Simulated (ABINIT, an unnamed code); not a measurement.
# AlPO4 (I-4): bands and cutoff in G0W0 with ABINIT, part 2 of 2

What does each rung of G0W0 on AlPO4 (I-4) buy?

ABINIT 10.8.3; LDA and many-body steps on it, plane waves. Known limits of the many-body steps: not at the basis limit.

So far. Step 3 (Screening, 4×4×4 mesh, 50 bands, screening to 76.2 eV): Local fields lower ε∞ by 7 %. Step 4 (50 bands, 76.2 eV): The gap on the mesh goes from 5.67 eV to 8.88 eV, a correction of +3.21 eV.

### Step 6. 129 bands, 141.5 eV

This step: G0W0 on LDA, plane waves, norm-conserving pseudopotentials.

Input file run.abi:

```
acell 3*1.0 Angstrom
rprim 
  -2.510356154100 2.510356154100 3.689080783300
  2.510356154100 -2.510356154100 3.689080783300
  2.510356154100 2.510356154100 -3.689080783300
ntypat 3
znucl 13 15 8
natom 6
typat 1 2 3 3 3 3
xred 
  0.000000000000 0.000000000000 0.000000000000
  0.750000000000 0.250000000000 0.500000000000
  0.961978630000 0.598111740000 0.824924340000
  0.862945710000 0.038021370000 0.636133110000
  0.773187400000 0.137054290000 0.175075660000
  0.401888260000 0.226812600000 0.363866890000
pp_dirpath "pseudos"
pseudos "Al.upf, P.upf, O.upf"
ecut 36
ngkpt 4 4 4
nshiftk 1
shiftk 0 0 0
kptopt 1
chksymbreak 0
istwfk *1
occopt 1
irdwfk 1
optdriver 4
nband 129
gwcalctyp 0
ecutsigx 36
symsigma 1
nkptgw 1
kptgw 
  0.0000000000 0.0000000000 0.0000000000
bdgw 
  15 18
ecuteps 5.2
irdscr 1
ppmodel 1
indata_prefix "in"
outdata_prefix "out"
tmpdata_prefix "tmp"
```

Started as:

```sh
$ OMP_NUM_THREADS=1 mpirun -n 8 abinit run.abi > log
```

Numbers of over 12 decimals in the logs are rounded to 6 here.

Output:

```text
.Version 10.8.3 of ABINIT. v10.8.2 released Aug 2026.

 Symmetries : space group I-4 (# 82); Bravais tI (body-center tetrag.)
[... echo of the input left out ...]
== DATASET  1 ==================================================================
-   mpi_nproc: 8, omp_nthreads: 1 (-1 if OMP is not activated)

--- !DatasetInfo
iteration_state: {dtset: 1, }
dimensions: {natom: 6, nkpt: 14, mband: 129, nsppol: 1, nspinor: 1, nspden: 1, mpw: 6498, }
cutoff_energies: {ecut:  36.0, pawecutdg:  -1.0, }
electrons: {nelect:   3.20000000E+01, charge:   0.00000000E+00, occopt:   1.00000000E+00, tsmear:   1.00000000E-02, }

 SIGMA: Calculation of the GW corrections

 Based on a program developped by R.W. Godby, V. Olevano, G. Onida, and L. Reining.
 Incorporated in ABINIT by V. Olevano, G.-M. Rignanese, and M. Torrent.
.Using double precision arithmetic ; gwpc =  8

[... cell and pseudopotentials left out ...]
--------------------------------------------------------------------------------

 ==== K-mesh for the wavefunctions ====
 Number of points in the irreducible wedge :    14
[... list of points left out ...]
 Together with  4 symmetry operations and time-reversal symmetry
 yields    64 points in the full Brillouin Zone.

 ==== Q-mesh for screening function ====
 Number of points in the irreducible wedge :    14
[... list of points left out ...]
 Together with  4 symmetry operations and time-reversal symmetry
 yields    64 points in the full Brillouin Zone.

 vcoul_init : cutoff-mode = AUXILIARY_FUNCTION
 q-points for optical limit:   1
     1)      0.000010    0.000020    0.000030
 setmesh: FFT mesh size selected  =    72x   72x   72
          total number of points  =       373248

 Number of electrons calculated from density =   32.0000; Expected =   32.0000
[...]
number of k-points in IBZ                          14
 number of q-points in IBZ                          14
 number of symmetry operations                       4
 number of k-points in BZ                           64
 number of q-points in BZ                           64
 number of frequencies for dSigma/dE                 9
 frequency step for dSigma/dE [eV]                0.25
 number of omega for Sigma on real axis              0
 max omega for Sigma on real axis  [eV]           0.00
 zcut for avoiding poles [eV]                     0.10

 EPSILON^-1 parameters (SCR file):
 dimension of the eps^-1 matrix on file            347
 dimension of the eps^-1 matrix used               347
 number of plane-waves for wavefunctions          6447
 number of bands                                   129
 number of q-points in IBZ                          14
 number of frequencies                               2
 number of real frequencies                          1
 number of imag frequencies                          1

 matrix elements of self-energy operator (all in [eV])

 Perturbative Calculation

--- !SelfEnergy_ee
iteration_state: {dtset: 1, }
kpoint     : [   0.000,    0.000,    0.000, ]
spin       : 1
KS_gap     :    5.674
QP_gap     :    8.822
Delta_QP_KS:    3.148
data: !SigmaeeData |
     Band     E0 <VxcDFT>   SigX SigC(E0)      Z dSigC/dE  Sig(E)    E-E0       E
       15  -1.274 -19.565 -25.568   3.966   0.816  -0.225 -21.227  -1.662  -2.936
       16  -1.274 -19.565 -25.568   3.966   0.816  -0.225 -21.227  -1.662  -2.936
       17   4.400  -9.390  -5.053  -2.650   0.881  -0.135  -7.904   1.487   5.886
       18   7.372 -10.449  -4.984  -3.170   0.869  -0.151  -8.455   1.995   9.366

== END DATASET(S) ==============================================================
================================================================================

 -outvars: echo values of variables after computation  --------
           etotal      0.0000000000E+00
            nband         129
             nkpt          14
          spgroup          82
 [... the other variables as echoed above ...]

 Calculation completed.
```

Hardware: 8 MPI ranks of AMD EPYC 9R45, shared host.

Numbers from this step:

```
G0W0 gap on the points computed              : 8.822 eV
starting gap on the mesh                     : 5.674 eV
k of the valence top                         : 0, 0, 0
k of the conduction bottom                   : 0, 0, 0
Z at the valence top                         : 0.816
Z at the conduction bottom                   : 0.881
least direct G0W0 gap on the computed points : 8.822 eV
```

Against G0W0 in ABINIT (4×4×4 mesh, 50 bands, screening to 76.2 eV, Godby-Needs plasmon pole), the gap moves by −0.062 eV.

### Step 7. Screening, 4×4×4 mesh, 293 bands, screening to 217.7 eV

This step: RPA screening on LDA, plane waves, norm-conserving pseudopotentials.

run.abi: that of step 6 with these lines changed.

```diff
@@ -27,15 +27,8 @@
 irdwfk 1
-optdriver 4
-nband 129
-gwcalctyp 0
-ecutsigx 36
-symsigma 1
-nkptgw 1
-kptgw 
-  0.0000000000 0.0000000000 0.0000000000
-bdgw 
-  15 18
-ecuteps 5.2
-irdscr 1
-ppmodel 1
+optdriver 3
+nband 293
+ecuteps 8
+inclvkb 2
+awtr 1
+symchi 1
 indata_prefix "in"
```

Output:

```text
.Version 10.8.3 of ABINIT. v10.8.2 released Aug 2026.

 Symmetries : space group I-4 (# 82); Bravais tI (body-center tetrag.)
[... echo of the input left out ...]
== DATASET  1 ==================================================================
-   mpi_nproc: 8, omp_nthreads: 1 (-1 if OMP is not activated)

--- !DatasetInfo
iteration_state: {dtset: 1, }
dimensions: {natom: 6, nkpt: 14, mband: 293, nsppol: 1, nspinor: 1, nspden: 1, mpw: 6498, }
cutoff_energies: {ecut:  36.0, pawecutdg:  -1.0, }
[...]
--------------------------------------------------------------------------------
[... chi0 elements left out ...]
 For q-point:  0.000010 0.000020 0.000030
  dielectric constant =   2.0660
  dielectric constant without local fields =   2.3007

  Average fulfillment of the sum rule on Im[epsilon] for q-point    1 :     79.89  [%]
[... wings left out ...]
  q-point number  2        q = ( 0.250000, 0.000000, 0.000000) [r.l.u.]
--------------------------------------------------------------------------------
[... chi0 elements left out ...]
  Average fulfillment of the sum rule on Im[epsilon] for q-point    2 :     85.86  [%]

 [... 12 further q-points ...]
```

Hardware: 8 MPI ranks.

This step gave:

```
ε∞ with local fields, on this mesh, along the program's q direction : 2.066
the same without local fields                                       : 2.301
plasma frequency                                                    : 21.78 eV
plane waves in the screening matrix                                 : 661
```

### Step 8. 293 bands, 217.7 eV

This step: G0W0 on LDA, plane waves, norm-conserving pseudopotentials.

run.abi: that of step 7 with these lines changed.

```diff
@@ -27,8 +27,15 @@
 irdwfk 1
-optdriver 3
+optdriver 4
 nband 293
+gwcalctyp 0
+ecutsigx 36
+symsigma 1
+nkptgw 1
+kptgw 
+  0.0000000000 0.0000000000 0.0000000000
+bdgw 
+  15 18
 ecuteps 8
-inclvkb 2
-awtr 1
-symchi 1
+irdscr 1
+ppmodel 1
 indata_prefix "in"
```

Output:

```text
.Version 10.8.3 of ABINIT. v10.8.2 released Aug 2026.

 Symmetries : space group I-4 (# 82); Bravais tI (body-center tetrag.)
[... echo of the input left out ...]
== DATASET  1 ==================================================================
-   mpi_nproc: 8, omp_nthreads: 1 (-1 if OMP is not activated)

--- !DatasetInfo
iteration_state: {dtset: 1, }
dimensions: {natom: 6, nkpt: 14, mband: 293, nsppol: 1, nspinor: 1, nspden: 1, mpw: 6498, }
cutoff_energies: {ecut:  36.0, pawecutdg:  -1.0, }
[...]
16  -1.274 -19.565 -25.568   3.630   0.812  -0.232 -21.491  -1.926  -3.201
       17   4.400  -9.390  -5.053  -2.753   0.879  -0.138  -7.999   1.392   5.792
       18   7.372 -10.449  -4.984  -3.393   0.867  -0.153  -8.652   1.797   9.169

== END DATASET(S) ==============================================================
================================================================================

 -outvars: echo values of variables after computation  --------
           etotal      0.0000000000E+00
            nband         293
             nkpt          14
          spgroup          82
 [... the other variables as echoed above ...]

 Calculation completed.
```

This step gave:

```
G0W0 gap on the points computed              : 8.993 eV
starting gap on the mesh                     : 5.674 eV
k of the valence top                         : 0, 0, 0
k of the conduction bottom                   : 0, 0, 0
least direct G0W0 gap on the computed points : 8.993 eV
```

Against G0W0 in ABINIT (4×4×4 mesh, 129 bands, screening to 141.5 eV, Godby-Needs plasmon pole), the gap moves by +0.171 eV.

### Step 9. Side by side

| run | mesh | bands | screening cutoff (eV) | DFT gap (eV) | gap on the mesh (eV) | direct (eV) | ε∞ used |
| --- | --- | --- | --- | --- | --- | --- | --- |
| 50 bands, 76.2 eV | 4×4×4 | 50 | 76.2 | 5.674 | 8.884 | 8.884 | 2.07 |
| 129 bands, 141.5 eV | 4×4×4 | 129 | 141.5 | 5.674 | 8.822 | 8.822 | 2.07 |
| 293 bands, 217.7 eV | 4×4×4 | 293 | 217.7 | 5.674 | 8.993 | 8.993 | 2.07 |

### Step 10. What came out

```yaml
50_bands_76p2_ev: 8.884 eV
129_bands_141p5_ev: 8.822 eV
293_bands_217p7_ev: 8.993 eV
known_limits: not at the basis limit
```

In words: From the first rung to the last the gap moves by +0.11 eV. The gap turns back along the series, so no limit is drawn from it. In the G0W0 runs levels were corrected at 1 k point alone, so a gap called «on the mesh» is the least over those, and an edge elsewhere would be missed.

[Paths, hosts, dates, memory and timing lines, banners, echoed tables and standing remarks are left out of the program output.]

[Logs are printed without paths, hosts, clocks, repeated set-up lines and the standing remarks that a program may print on its own settings, such as how far it seeks lower states.]

[Runs of the session that timed out or met a known fault of the program may be left out.]

[Hosts, paths, dates, database ids (printed as entryN), source tags and the programs' standing remarks are cut or masked in the printed files.]

[G0W0 gaps are taken among the corrected bands and points alone; a level outside them can change the order at an edge.]

[Where the unnamed code stands beside ABINIT at settings called matched, ABINIT's density can come from a denser mesh and the files from another edition; pairs whose starting gaps differed by over 0.03 eV were left out, so agreement reads better than it is.]
